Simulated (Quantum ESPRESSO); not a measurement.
# Monolayer T-TiS2, strain +2 %: surface electronic structure, part 3 of 3

Aim: the bands that angle-resolved photoemission would see on monolayer T-TiS2, strain +2 %, and the vacuum level.

Quantum ESPRESSO 7.5; DFT, PBEsol, plane waves, ultrasoft GBRV pseudopotentials, scalar-relativistic.

So far, gap on the k-mesh (eV): step 2 (relaxing the atoms) 0.266; step 3 (self-consistent run) 0.290.

### Step 5. Bands by layer

The bands are solved at chosen points on the fixed potential, and their plane-wave coefficients give each state's share by layer.

The input, bands.in:

```
&control
  calculation = 'bands'
  prefix = 'pes'
  outdir = './tmp'
  pseudo_dir = './pp'
  verbosity = 'high'
/
&system
  ibrav = 0
  nat = 3
  ntyp = 2
  ecutwfc = 40.0
  ecutrho = 200.0
  occupations = 'smearing'
  nbnd = 20
  smearing = 'fd'
  degauss = 0.00147
/
&electrons
  conv_thr = 1.8e-08
  mixing_beta = 0.3
  electron_maxstep = 120
  mixing_mode = 'local-TF'
  diago_full_acc = .true.
/
ATOMIC_SPECIES
S 32.0600 s_pbesol_v1.4.uspp.F.UPF
Ti 47.8670 ti_pbesol_v1.4.uspp.F.UPF
CELL_PARAMETERS angstrom
 3.480239750 0.000000000 0.000000000
 -1.740119870 3.013974630 0.000000000
 0.000000000 0.000000000 17.847497720
ATOMIC_POSITIONS crystal
S 0.333333330 0.666666670 0.576252360
Ti 0.000000000 0.000000000 0.500000000
S 0.666666670 0.333333330 0.423747640
K_POINTS crystal
48
 0.33333333 0.33333333 0.00000000 1
 0.31666667 0.31666667 0.00000000 1
 0.30000000 0.30000000 0.00000000 1
 0.28333333 0.28333333 0.00000000 1
 0.26666667 0.26666667 0.00000000 1
 0.25000000 0.25000000 0.00000000 1
 ! [... 40 more points ...]
 0.36666667 0.26666667 0.00000000 1
 0.35000000 0.30000000 0.00000000 1
```

Run with:

```console
$ OMP_NUM_THREADS=1 mpirun -n 4 pw.x -nk 4 -in bands.in > bands.out
```

What it wrote:

```text
[banner, memory and clock lines left out]
Program PWSCF v.7.5 starts

          URL

     Atomic positions and unit cell read from directory:
     ./tmp/pes.save/

     Message from routine setup:
     using ibrav=0 with symmetry is DISCOURAGED, use correct ibrav instead

     G-vector sticks info

     bravais-lattice index     =            0
     lattice parameter (alat)  =       6.5767  a.u.
     unit-cell volume          =    1263.3471 (a.u.)^3
     number of atoms/cell      =            3
     number of atomic types    =            2
     number of electrons       =        24.00
     number of Kohn-Sham states=           20
     kinetic-energy cutoff     =      40.0000  Ry
     charge density cutoff     =     200.0000  Ry
     Exchange-correlation= SLA  PW   PSX  PSC
                           (   1   4  10   8   0   0   0)

     celldm(1)=   6.576700  celldm(2)=   0.000000  celldm(3)=   0.000000
     celldm(4)=   0.000000  celldm(5)=   0.000000  celldm(6)=   0.000000

     crystal axes: (cart. coord. in units of alat)
               a(1) = (   1.000000   0.000000   0.000000 )
               a(2) = (  -0.500000   0.866025   0.000000 )
               a(3) = (   0.000000   0.000000   5.128238 )

     reciprocal axes: (cart. coord. in units 2 pi/alat)
               b(1) = (  1.000000  0.577351 -0.000000 )
               b(2) = (  0.000000  1.154701  0.000000 )
               b(3) = (  0.000000 -0.000000  0.194999 )

     PseudoPot. # 1 for S  read from file:
     ./pp/s_pbesol_v1.4.uspp.F.UPF
     Pseudo is Ultrasoft + core correction, Zval =  6.0
     Generated by new atomic code, or converted to UPF format
     Using radial grid of  907 points,  6 beta functions with:
                l(1) =   0
                l(2) =   0
                l(3) =   1
                l(4) =   1
                l(5) =   2
                l(6) =   2
     Q(r) pseudized with  8 coefficients,  rinner =    1.300   1.300   1.300
                                                       1.300   1.300

     PseudoPot. # 2 for Ti read from file:
     ./pp/ti_pbesol_v1.4.uspp.F.UPF
     Pseudo is Ultrasoft + core correction, Zval = 12.0
     Generated by new atomic code, or converted to UPF format
     Using radial grid of  851 points,  6 beta functions with:
                l(1) =   0
                l(2) =   0
                l(3) =   1
                l(4) =   1
                l(5) =   2
                l(6) =   2
     Q(r) pseudized with  6 coefficients,  rinner =    1.000   1.000   1.000
                                                       1.000   1.000

     atomic species   valence    mass     pseudopotential
     S                 6.00    32.06000     S ( 1.00)
     Ti               12.00    47.86700     Ti( 1.00)

     12 Sym. Ops., with inversion, found

                                    s                        frac. trans.

      isym =  1     identity

 cryst.   s( 1) = (     1          0          0      )
                  (     0          1          0      )
                  (     0          0          1      )

 cart.    s( 1) = (  1.0000000  0.0000000  0.0000000 )
                  (  0.0000000  1.0000000  0.0000000 )
                  (  0.0000000  0.0000000  1.0000000 )

      isym =  2     180 deg rotation - cart. axis [1,0,0]

 cryst.   s( 2) = (     1          0          0      )
                  (    -1         -1          0      )
                  (     0          0         -1      )

 cart.    s( 2) = (  1.0000000 -0.0000000  0.0000000 )
                  (  0.0000000 -1.0000000  0.0000000 )
                  (  0.0000000  0.0000000 -1.0000000 )

      isym =  3     120 deg rotation - cryst. axis [0,0,1]

 cryst.   s( 3) = (     0          1          0      )
                  (    -1         -1          0      )
                  (     0          0          1      )

 cart.    s( 3) = ( -0.5000000 -0.8660258  0.0000000 )
[...]
isym =  4     120 deg rotation - cryst. axis [0,0,-1]

 cryst.   s( 4) = (    -1         -1          0      )
[...]
cart.    s( 4) = ( -0.5000000  0.8660258  0.0000000 )
[...]
isym =  5     180 deg rotation - cryst. axis [0,1,0]

 cryst.   s( 5) = (    -1         -1          0      )
[...]
cart.    s( 5) = ( -0.5000000 -0.8660258  0.0000000 )
[...]
isym =  6     180 deg rotation - cryst. axis [1,1,0]

 cryst.   s( 6) = (     0          1          0      )
[...]
cart.    s( 6) = ( -0.5000000  0.8660258  0.0000000 )
[...]
isym =  7     inversion

 cryst.   s( 7) = (    -1          0          0      )
[...]
cart.    s( 7) = ( -1.0000000 -0.0000000  0.0000000 )
[...]
isym =  8     inv. 180 deg rotation - cart. axis [1,0,0]

 cryst.   s( 8) = (    -1          0          0      )
[...]
cart.    s( 8) = ( -1.0000000  0.0000000  0.0000000 )
[...]
isym =  9     inv. 120 deg rotation - cryst. axis [0,0,1]

 cryst.   s( 9) = (     0         -1          0      )
[...]
cart.    s( 9) = (  0.5000000  0.8660258  0.0000000 )
[...]
isym = 10     inv. 120 deg rotation - cryst. axis [0,0,-1]

 cryst.   s(10) = (     1          1          0      )
[...]
3        S      tau(   3) = (  0.6666667  0.3333333  0.4237476  )

     number of k points=    48  Fermi-Dirac smearing, width (Ry)=  0.0015
                       cart. coord. in units 2pi/alat
        k(    1) = (   0.3333333   0.5773505   0.0000000), wk =   0.0416667
        k(    2) = (   0.3166667   0.5484830   0.0000000), wk =   0.0416667
        k(    3) = (   0.3000000   0.5196155   0.0000000), wk =   0.0416667
        k(    4) = (   0.2833333   0.4907480   0.0000000), wk =   0.0416667
        k(    5) = (   0.2666667   0.4618804   0.0000000), wk =   0.0416667
        k(    6) = (   0.2500000   0.4330129   0.0000000), wk =   0.0416667
        k(    7) = (   0.2333333   0.4041454   0.0000000), wk =   0.0416667
        k(    8) = (   0.2166667   0.3752779   0.0000000), wk =   0.0416667
        k(    9) = (   0.2000000   0.3464103   0.0000000), wk =   0.0416667
        k(   10) = (   0.1833333   0.3175428   0.0000000), wk =   0.0416667
[...]
cryst. coord.
[...]
k(   44) = (   0.4166667   0.1666667   0.0000000), wk =   0.0416667
        k(   45) = (   0.4000000   0.2000000   0.0000000), wk =   0.0416667
        k(   46) = (   0.3833333   0.2333333   0.0000000), wk =   0.0416667
        k(   47) = (   0.3666667   0.2666667   0.0000000), wk =   0.0416667
        k(   48) = (   0.3500000   0.3000000   0.0000000), wk =   0.0416667

     Dense  grid:    60385 G-vectors     FFT dimensions: (  30,  30, 160)

     Smooth grid:    43149 G-vectors     FFT dimensions: (  27,  27, 135)

     Dynamical RAM for                 wfc:       1.65 MB

     Dynamical RAM for     wfc (w. buffer):       1.65 MB

     Dynamical RAM for           str. fact:       1.84 MB

     Dynamical RAM for           local pot:       0.00 MB

     Dynamical RAM for          nlocal pot:       4.45 MB

     Dynamical RAM for                qrad:       2.27 MB

     Dynamical RAM for          rho,v,vnew:       6.06 MB

     Dynamical RAM for           G-vectors:       3.78 MB

     Dynamical RAM for          h,s,v(r/c):       0.07 MB

     Dynamical RAM for          <psi|beta>:       0.02 MB

     Dynamical RAM for                 psi:       3.29 MB

     Dynamical RAM for                hpsi:       3.29 MB

     Dynamical RAM for                spsi:       3.29 MB

     Dynamical RAM for      wfcinit/wfcrot:       3.30 MB

     Dynamical RAM for           addusdens:      44.00 MB

     Check: negative core charge=   -0.000001

     The potential is recalculated from file :
     ./tmp/pes.save/charge-density

     negative rho (up, down):  4.104E-03 0.000E+00
     Starting wfcs are   18 randomized atomic wfcs +    2 random wfcs

     Band Structure Calculation
     Davidson diagonalization with overlap

     Computing kpt #:     1  of    12 on this pool

     Computing kpt #:     2  of    12 on this pool

     Computing kpt #:     3  of    12 on this pool

     Computing kpt #:     4  of    12 on this pool

     Computing kpt #:     5  of    12 on this pool

     Computing kpt #:     6  of    12 on this pool

     Computing kpt #:     7  of    12 on this pool

     Computing kpt #:     8  of    12 on this pool

     Computing kpt #:     9  of    12 on this pool

     Computing kpt #:    10  of    12 on this pool

     Computing kpt #:    11  of    12 on this pool

     Computing kpt #:    12  of    12 on this pool

     ethr =  7.50E-11,  avg # of iterations = 60.2

     End of band structure calculation

          k = 0.3333 0.5774 0.0000 (  5412 PWs)   bands (ev):

   -59.2084 -35.5802 -35.5802 -35.5364 -13.5203 -13.5203  -5.8534  -5.8534
    -5.7266  -4.2047  -3.9735  -3.9735  -0.8356  -0.1604  -0.1604   1.4834
     1.4834   6.0347   6.6440   6.6440

          k = 0.3167 0.5485 0.0000 (  5382 PWs)   bands (ev):

   -59.2084 -35.5854 -35.5743 -35.5364 -13.5304 -13.5195  -5.9455  -5.8669
    -5.5942  -4.2359  -3.9969  -3.9154  -0.8333  -0.1712  -0.1612   1.3807
     1.6011   6.0322   6.5007   6.6960

          k = 0.3000 0.5196 0.0000 (  5373 PWs)   bands (ev):

   -59.2085 -35.5895 -35.5684 -35.5367 -13.5583 -13.5211  -6.0402  -5.8758
    -5.4106  -4.2869  -4.0447  -3.8046  -0.8233  -0.1962  -0.1699   1.2935
     1.7256   6.0297   6.2676   6.7529

          k = 0.2833 0.4907 0.0000 (  5377 PWs)   bands (ev):

   -59.2088 -35.5922 -35.5625 -35.5372 -13.6057 -13.5255  -6.0887  -5.8806
    -5.2259  -4.3227  -4.1183  -3.6709  -0.8065  -0.2298  -0.1849   1.2235
     1.8405   6.0248   6.0329   6.8048

          k = 0.2667 0.4619 0.0000 (  5389 PWs)   bands (ev):

   -59.2091 -35.5934 -35.5566 -35.5379 -13.6728 -13.5328  -6.0875  -5.8815
    -5.0480  -4.3311  -4.2165  -3.5235  -0.7910  -0.2581  -0.2055   1.1695
     1.9295   5.8255   5.9993   6.8220

          k = 0.2500 0.4330 0.0000 (  5383 PWs)   bands (ev):

[...]
1.9782   5.6533   5.9143   6.6317

          k = 0.2333 0.4041 0.0000 (  5403 PWs)   bands (ev):

[...]
1.9774   5.5109   5.7310   6.4133

          k = 0.2167 0.3753 0.0000 (  5407 PWs)   bands (ev):

[...]
1.9259   5.3806   5.4704   6.2256

          k = 0.2000 0.3464 0.0000 (  5389 PWs)   bands (ev):

[...]
1.8309   5.1838   5.2400   6.0242

          k = 0.1833 0.3175 0.0000 (  5401 PWs)   bands (ev):

[...]
1.7063   4.9004   5.0759   5.8032

[...]
k = 0.4167 0.4330 0.0000 (  5382 PWs)   bands (ev):

[...]
2.0274   5.5240   5.5586   6.8832

          k = 0.4000 0.4619 0.0000 (  5386 PWs)   bands (ev):

[...]
1.9350   5.7229   5.8356   6.7794

          k = 0.3833 0.4907 0.0000 (  5380 PWs)   bands (ev):

[...]
-5.1288  -4.3692  -3.9935  -3.7608  -0.8721  -0.2209  -0.1748   1.3114
     1.8291   5.8806   6.1057   6.6781

          k = 0.3667 0.5196 0.0000 (  5372 PWs)   bands (ev):

   -59.2085 -35.5912 -35.5673 -35.5366 -13.5427 -13.5277  -6.1493  -5.8113
    -5.3721  -4.3059  -3.9798  -3.8543  -0.8444  -0.1897  -0.1697   1.3275
     1.7144   5.9813   6.3616   6.6184

          k = 0.3500 0.5485 0.0000 (  5388 PWs)   bands (ev):

   -59.2084 -35.5858 -35.5740 -35.5364 -13.5255 -13.5232  -5.9839  -5.8348
    -5.5887  -4.2397  -3.9700  -3.9390  -0.8360  -0.1694  -0.1621   1.3878
     1.5968   6.0258   6.5736   6.6112

     XML data file, pseudopotentials, collected wavefunctions

                                        0.00s GPU  (     675 calls)
```

Run time: 23 s. Hardware: 4 MPI ranks of Intel Xeon at 2.70GHz, shared host.

A(k,E), total over k along the path and E. Zero: valence-band maximum.

Ten even steps from '0' (0.01 eV⁻¹) to '9' (4.03 eV⁻¹), each cell a mean:
```
643212576420002433441000023456
001222110000000012100000000000
000000110000000001111000000000
777776544431112345666655566777
334444445433333442212222222333
111112333467676443321111133211
000000000003841001122333200000
000000012136364221000000000000
000003333783337764421000000000
000331023311111312457654310000
244101323100000030001234575442
987654441000000013112233334689
112576444457775444666655566411
024212323431112432221000001320
863466665210001256643333333459
355421000233333210133100001343
000000000000000000001333333100
000000000000000000000001100000
000000000000000000000000000000
000000000000000000000000000000
000000000000000000000000000000
000000000000000000000000000000
```
Columns: k along the path (Å⁻¹) from 0 to 2.85; rows upwards: E (eV) from -7.56 to 3.38.

A(k,E), top over k along the path and E. Zero: valence-band maximum.

Ten even steps from '0' (0.00 eV⁻¹) to '9' (1.34 eV⁻¹), each cell a mean:
```
422111455420002322221000012234
000122100000000011000000000000
000000000000000000000000000000
222222222221011223221100001122
011112223222222221000000000110
000001111233233222111000121000
000000000002730000011122100000
000000012136464211000000000000
000003433783237764431000000000
000331023311111312357654310000
234101323100000030001234575432
987644341000000013111223334689
112565433234443223655544456311
024112312220001221221000000320
853356554210000135433344443358
345421000122322200023100001343
000000000000000000001332233100
000000000000000000000001100000
000000000000000000000000000000
000000000000000000000000000000
000000000000000000000000000000
000000000000000000000000000000
```
Columns: k along the path (Å⁻¹) from 0 to 2.85; rows upwards: E (eV) from -7.56 to 3.38.

A(k,E), middle over k along the path and E. Zero: valence-band maximum.

Ten even steps from '_' (0.00 eV⁻¹) to '@' (2.07 eV⁻¹), each cell a mean:
```
**==::......==++++--..______..::::::----..________..::--==**
____....::::..__________________....________________________
....______......____________________............________....
@@@@@@@@%%##++==--::..______..::--++**##%%%%%%%%%%@@@@@@@@@@
====++++==========--::::::::::----::::::::--======------====
::........::------==**##**##**==----::::..........----::::::
______________________..==::________....::::::::::__________
____________________....__....______________________________
____________..__..::::......::::::....______________________
______....____......______________......::::....____________
......______......__________________________....::::::::....
------::........__________________..______....::....::::----
______::----..::::::--++++++==::::::::------::::::::::..____
____..____......::::::______..::::......______________..____
--::....::----==--..__________..--==--..................::--
....::....________..::::::::::..______....____________......
__________________________________________............______
____________________________________________________________
____________________________________________________________
____________________________________________________________
____________________________________________________________
____________________________________________________________
```
Columns: k along the path (Å⁻¹) from 0 to 2.85; rows upwards: E (eV) from -7.56 to 3.38.

Peaks of A(k,E) at the labelled points: for each region the eleven nearest the zero at most, each over 6 % of that point's highest, and the highest may be left out; weight and spread sum the levels within three half widths or 0.3 eV, so near peaks share levels. Peaks of the spectral function, the first 40 of 58 rows:

| point | weight on | E (eV) | A (1/eV) | weight near the peak | rms spread of levels (eV) |
| --- | --- | --- | --- | --- | --- |
| K | total | -4.02 | 7.666 | 3 | 0.06 |
| K | total | -2.38 | 4.272 | 3 | 0.109 |
| K | total | -2.16 | 6.911 | 3 | 0.109 |
| K | total | 0.98 | 3.344 | 1 | 0 |
| K | total | 1.66 | 6.458 | 2 | 0 |
| K | total | 3.3 | 6.4 | 2 | 0 |
| K | top | -4.02 | 2.365 | 0.947 | 0.061 |
| K | top | -2.38 | 1.623 | 0.987 | 0.114 |
| K | top | -2.16 | 2.049 | 0.987 | 0.114 |
| K | top | 0.98 | 0.266 | 0.077 | 0 |
| K | top | 1.66 | 0.716 | 0.221 | 0 |
| K | top | 3.3 | 1.248 | 0.391 | 0 |
| K | middle | -4.04 | 1.502 | 0.545 | 0.053 |
| K | middle | -2.16 | 1.894 | 0.629 | 0.059 |
| K | middle | 0.98 | 2.037 | 0.61 | 0 |
| K | middle | 1.66 | 4.19 | 1.301 | 0 |
| K | middle | 3.3 | 2.889 | 0.901 | 0 |
| Γ | total | -4.34 | 3.209 | 1 | 0 |
| Γ | total | -2.88 | 6.405 | 2 | 0 |
| Γ | total | -1.06 | 3.291 | 1 | 0 |
| Γ | total | 0 | 6.717 | 2 | 0 |
| Γ | total | 0.46 | 6.724 | 2 | 0 |
| Γ | total | 1.32 | 3.325 | 1 | 0 |
| Γ | top | -4.34 | 0.858 | 0.268 | 0 |
| Γ | top | -2.88 | 1.368 | 0.426 | 0 |
| Γ | top | -1.06 | 1.005 | 0.307 | 0 |
| Γ | top | 0 | 2.552 | 0.79 | 0 |
| Γ | top | 0.46 | 0.613 | 0.151 | 0 |
| Γ | top | 1.32 | 0.758 | 0.23 | 0 |
| Γ | middle | -4.34 | 1.162 | 0.362 | 0 |
| Γ | middle | -2.88 | 2.424 | 0.758 | 0 |
| Γ | middle | -1.06 | 0.597 | 0.178 | 0 |
| Γ | middle | 0.02 | 0.568 | 0.114 | 0 |
| Γ | middle | 0.46 | 4.045 | 1.261 | 0 |
| Γ | middle | 1.32 | 0.97 | 0.286 | 0 |
| M | total | -5.04 | 3.217 | 1 | 0 |
| M | total | -3.82 | 3.237 | 1 | 0 |
| M | total | -2.62 | 5.194 | 2 | 0.05 |
| M | total | -1.66 | 3.808 | 2 | 0.111 |
| M | total | -1.46 | 3.811 | 2 | 0.111 |

States with weight above 0.08 nearest the zero at K of the zone, within the window kept, -5.0 to 3.4 eV (levels that the program groups as degenerate share a row):

```csv
E (eV),"weight, total","weight, top","weight, middle"
-4.04,2.00,0.60,0.42
-3.91,1.00,0.35,0.12
-2.39,1.00,0.41,0.04
-2.16,2.00,0.57,0.58
0.98,1.00,0.08,0.61
1.65,2.00,0.22,1.30
3.30,2.00,0.39,0.90
```

States with weight above 0.08 nearest the zero at Γ of the zone, within the window kept, -5.0 to 3.4 eV (levels that the program groups as degenerate share a row):

```
E (eV)  weight, total  weight, top  weight, middle
 -4.33           1.00         0.27            0.36
 -2.88           2.00         0.43            0.76
 -1.07           1.00         0.31            0.18
  0.00           2.00         0.79            0.11
  0.46           2.00         0.15            1.26
  1.31           1.00         0.23            0.29
```

States with weight above 0.08 nearest the zero at M of the zone, within the window kept, -5.0 to 3.4 eV (levels that the program groups as degenerate share a row):

| E (eV) | weight, total | weight, top | weight, middle |
| --- | --- | --- | --- |
| -5.05 | 1.00 | 0.30 | 0.21 |
| -3.83 | 1.00 | 0.36 | 0.14 |
| -2.68 | 1.00 | 0.28 | 0.23 |
| -2.58 | 1.00 | 0.28 | 0.32 |
| -1.68 | 1.00 | 0.33 | 0.20 |
| -1.46 | 1.00 | 0.35 | 0.12 |
| 0.29 | 1.00 | 0.20 | 0.37 |
| 1.42 | 1.00 | 0.02 | 0.87 |
| 1.72 | 1.00 | 0.05 | 0.73 |

### Step 6. Outcome

| Property | Result |
| --- | --- |
| ionisation potential | 5.99 eV |
| electron affinity (Kohn–Sham) | 5.70 eV |

**Reading.** The valence top of monolayer T-TiS2, strain +2 % lies 5.99 eV below the vacuum and the lowest empty level 5.70 eV. The gap on the path is indirect, from Γ to M. The strain counts from the parent's lattice, not from this functional's own. The affinity uses the Kohn–Sham gap, which is too small, so the true affinity is lower and the true ionisation potential usually higher.

[Logs are printed without paths, hosts, clocks, repeated set-up lines and the standing remarks that a program may print on its own settings, such as how far it seeks lower states.]

[Hosts, paths, dates, database ids (printed as entryN), source tags and the programs' standing remarks are cut or masked in the printed files.]

[Maps of the electrostatic potential energy from the unnamed code leave out the sawtooth potential of an applied field or a dipole correction, so their vacuum need not be flat; work functions include it.]
